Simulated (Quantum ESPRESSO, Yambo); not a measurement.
# Quasiparticle renormalisation factor Z at the band edges of ordered ammonium bromide, from valence density and ε∞

## What is wanted

The band edges of ammonium bromide, H₄BrN, have to be corrected for electron correlation before they can be used for offsets or photoemission. In the usual linearised scheme, the Kohn-Sham level moves by Z times the difference between the self-energy and the exchange-correlation potential. Z is also the share of the spectrum that stays in the quasiparticle peak. This memo asks how well Z near the gap follows from the valence density and the dielectric constant ε∞ alone.

The phase is the ordered CsCl-type one (P-43m), in which all ammonium ions point the same way. Starting structures of one or more of the runs were taken from the Crystallography Open Database.

| quantity | symbol | value | unit | origin |
| --- | --- | --- | --- | --- |
| volume of the cell | V | 64 | Å³ | from the cell |
| valence electrons in the cell: 4 H × 1 + 1 Br × 7 + 1 N × 5 | N | 16 | – | counted from the periodic table |
| origin of the cell | cell | measured (diffraction) | – | structure |
| k-point mesh of the calculation | k | 4×4×4 | – | setting of the run |
| RPA dielectric constant with local fields on the mesh of the run | ε_∞ | 3.000 | – | computed [1] |
| Kohn-Sham gap on the mesh | E_g | 4.097 | eV | computed [2] |
| frequency treatment of the reference | ω | Godby-Needs plasmon pole | – | setting of the run |

[1] Computed: Yambo 5.3.0, RPA response with local fields on PBEsol, plane waves, norm-conserving pseudopotentials.

[2] Computed: Yambo 5.3.0, G0W0 on PBEsol, plane waves, norm-conserving pseudopotentials.

Constants: ħ^2/2m_0 = 3.81 eV Å²; e^2/4πε_0 = 14.4 eV Å; a_B = 0.52918 Å.

The value of ε∞ is computed, in the random-phase approximation (RPA) on PBEsol states. The gap does not enter the formula; it serves below to judge the model.

## The model

Exchange is static, so only the correlation part of the self-energy, Σ, has a slope Σ′ in energy. The starting point is a screened interaction with one pole at each wavenumber:

1/ε(q,ω) − 1 = ωₚ² / (ω² − ω̃(q)²)

At ω = 0 this must give the static screening, which fixes the pole:

ω̃(q) = ωₚ / √(1 − 1/ε(q))

The static screening itself is an interpolation for a homogeneous medium:

ε(q) = 1 + [1/(ε∞ − 1) + q²/q_TF² + ((ħ²q²/2m₀)/ħωₚ)²]⁻¹

The first term in the bracket holds ε to ε∞ at long waves, the second is Thomas-Fermi screening, and the third gives the free-electron limit at short waves.

Σ then has poles at ε′ ± ħω̃, where ε′ is the energy of an intermediate state, each with weight v(q)(1 − 1/ε)ħω̃/2. Filled and empty states both contribute a negative slope. Two further approximations remove the band structure: the sum over intermediate states is done by closure, and their distance in energy from the band edge is replaced by the free recoil ħ²q²/2m₀. With v(q) = 4πe²/q², where e² stands for e²/4πε₀, the angular integration leaves

−Σ′ = (2e²/π) ∫ dq (1 − 1/ε) ħω̃ / [2(ħω̃ + ħ²q²/2m₀)²]

Z = 1/(1 − Σ′)

The prefactor is in eV Å and the integral in 1/(eV Å), so the slope is a pure number.

## The working

**Density.**

n = N/V = 16/64.00 = 0.2500 Å⁻³

**Plasma energy.**

ħωₚ = √(8πn · e²/4πε₀ · ħ²/2m₀) = √(8π × 0.2500 × 14.400 × 3.8100) = 18.57 eV

**Thomas-Fermi wavenumber.**

q_TF = √(4(3π²n)^(1/3) / (πa_B)) = √(4 × (3π² × 0.2500)^(1/3) / (π × 0.52918)) = 2.165 Å⁻¹

**Integral.** The range from 0 to 4.5 Å⁻¹ is cut into nine intervals of 0.5 Å⁻¹, and the integrand is taken at their centres. In the first row, for example, the recoil is 3.81 × 0.25² = 0.238 eV and the integrand is

(1 − 0.339) × 22.8 / [2 × (22.8 + 0.238)²] = 0.0142 eV⁻¹

model screening and integrand at the centres of intervals of 0.5 1/Å (from the model's formulas):

| q (1/Å) | 1/ε | ħω̃ (eV) | recoil (eV) | integrand (1/eV) |
| --- | --- | --- | --- | --- |
| 0.25 | 0.339 | 22.8 | 0.238 | 0.0142 |
| 0.75 | 0.388 | 23.7 | 2.14 | 0.0108 |
| 1.25 | 0.483 | 25.8 | 5.95 | 0.00661 |
| 1.75 | 0.608 | 29.7 | 11.7 | 0.00340 |
| 2.25 | 0.727 | 35.5 | 19.3 | 0.00161 |
| 2.75 | 0.819 | 43.6 | 28.8 | 7.52×10⁻⁴ |
| 3.25 | 0.882 | 54.1 | 40.2 | 3.59×10⁻⁴ |
| 3.75 | 0.922 | 66.5 | 53.6 | 1.80×10⁻⁴ |
| 4.25 | 0.948 | 81.4 | 68.8 | 9.38×10⁻⁵ |

The last column adds up to 0.0380 eV⁻¹. Its final entries fall by about half from row to row, so the part beyond 4.5 Å⁻¹ is well below one per cent.

**Slope.**

−Σ′ = (2 × 14.400/π) × 0.0380 × 0.5 = 0.174

**Renormalisation factor.**

Z = 1/(1 + 0.174) = 0.852

**Satellite energy.** The weight missing from the peak, about 15 %, goes in this model to plasmon satellites. In the long-wave limit they lie below a valence peak by

ħω̃₀ = 18.57/√(1 − 1/3.000) = 22.7 eV

| step | symbol | value | unit |
| --- | --- | --- | --- |
| valence-electron density | n | 0.2500 | 1/Å³ |
| free-electron plasma energy | ħω_p | 18.57 | eV |
| Thomas-Fermi wavenumber | q_TF | 2.165 | 1/Å |
| sum of the integrand | Σf | 0.0380 | 1/eV |
| minus the slope | -Σ' | 0.174 | – |
| renormalisation factor | Z | 0.852 | – |
| energy of the plasmon satellite below a valence peak, long-wave limit | ħω~_0 | 22.7 | eV |

## How far the number can be trusted

The reference is a G₀W₀ calculation on PBEsol states, not a measurement. It uses a Godby-Needs plasmon pole, but with local fields and true matrix elements.

| quantity | by hand | reference | unit | hand value less reference |
| --- | --- | --- | --- | --- |
| Z, against G₀W₀ at the valence-band top | 0.852 | 0.819 (a) | – | +0.033 (+4.0 %) |
| Z, against the conduction-band bottom | 0.852 | 0.854 (a) | – | −0.0020 (−0.2 %) |
| slope, against the mean of the two edges | 0.174 | 0.196 (a) | – | −0.0220 (−11.2 %) |

(a) Full calculation, as in [2].

The model gives one Z for both edges, while the reference separates them by 0.035. That is about the size of the miss at the valence top, 0.033. Two causes are likely, though the calculation isolates neither.

**The single pole is too high.** Suppose the screening is spread over several poles with weights wᵢ. The static limit fixes Σwᵢ, and the high-frequency limit fixes Σwᵢωᵢ² = ωₚ². Without recoil the slope is proportional to Σwᵢ/ωᵢ, which is smallest when all poles coincide. For a given ε(q), a single pole therefore puts Z too near one. Interband excitations here begin near the Kohn-Sham gap of 4.097 eV, far below 22.7 eV. The reference fits its poles at zero and at one imaginary frequency, so they can sit lower and take up part of this effect. Lowering all the model's poles by some 15 % at fixed static screening would remove the shortfall in the mean slope. That this is the actual cause is argued, not shown.

**The crystal is not homogeneous.** The valence top consists mainly of bromine 4p states, which sit on the most polarisable ion; the conduction bottom is more spread out. A hole should thus couple more strongly than the model says, and an electron less. For the hole this adds to the first error; for the electron it opposes it. The close hit at the conduction edge is therefore probably a cancellation, and should not be read as the accuracy of the method.

Semicore electrons are not a cause of the miss: the full calculation treats the same 16 valence electrons, so they are left out on both sides. In the real crystal they would act mainly at large q, and the rows above 2 Å⁻¹ supply less than a tenth of the sum.

Against the real crystal, ε∞ brings a further doubt, since it is itself a computed value. A change of 10 % in ε∞ would move the slope by about 6 % and Z by about 0.01, with Z going up if ε∞ is lowered.

## Answer and next steps

Density and ε∞ give Z ≈ 0.85 near the gap, with a doubt of about 0.03 that lies mainly towards lower values for holes. For a self-energy correction of 2 eV, the miss at the valence top amounts to less than 0.1 eV. That is enough for a first estimate; where the two edges must be told apart, the G₀W₀ values should be used.

A better number needs a full-frequency G₀W₀ calculation, with convergence checked on denser k meshes. Electron energy-loss spectra at several wavenumbers would test the single pole directly.

## Range of validity

- **Temperature:** The electronic Z changes little while the ordered phase lasts. On warming, the ammonium ions lose their common orientation, and the structure and ε∞ must be taken anew.
- **Size:** The integral is gathered at wavenumbers up to about 2 Å⁻¹, that is, over distances of ångströms to a nanometre. In layers only a few cells thick, the surroundings alter the screening and a slab calculation takes over.
- **Doping:** The formula is for an insulator. Free carriers add a low-energy plasmon, which needs a pole of its own.
- **Coupling:** The slope must stay well below one, and energies must stay close to the edge compared with ħω̃₀. For stronger coupling or for satellite shapes, a cumulant treatment takes over. Coupling to polar lattice vibrations is outside this model; in an ionic halide it can lower the weight of the sharp peak considerably and calls for a polaron calculation.

Wall times in the study that this comes from, which may hold more runs than are used here (H4BrN, 6 atoms, cutoff 72 Ry), all on 4 MPI ranks of Arm Neoverse V2, shared host:

| program | run | level | k-mesh | bands | wall time |
| --- | --- | --- | --- | --- | --- |
| Quantum ESPRESSO's pw.x | SCF | PBEsol | 6×6×6 | – | 5 s |
| Quantum ESPRESSO's pw.x | states at fixed density | PBEsol | 4×4×4 | 85 | 7.6 s |
| Quantum ESPRESSO's pw.x | SCF | PBEsol, spin-orbit | 6×6×6 | – | 19 s |

Each time is that of one step. Some steps read the files of earlier runs, which need not all be listed here.

[This study's Quantum ESPRESSO runs used version 7.5.]
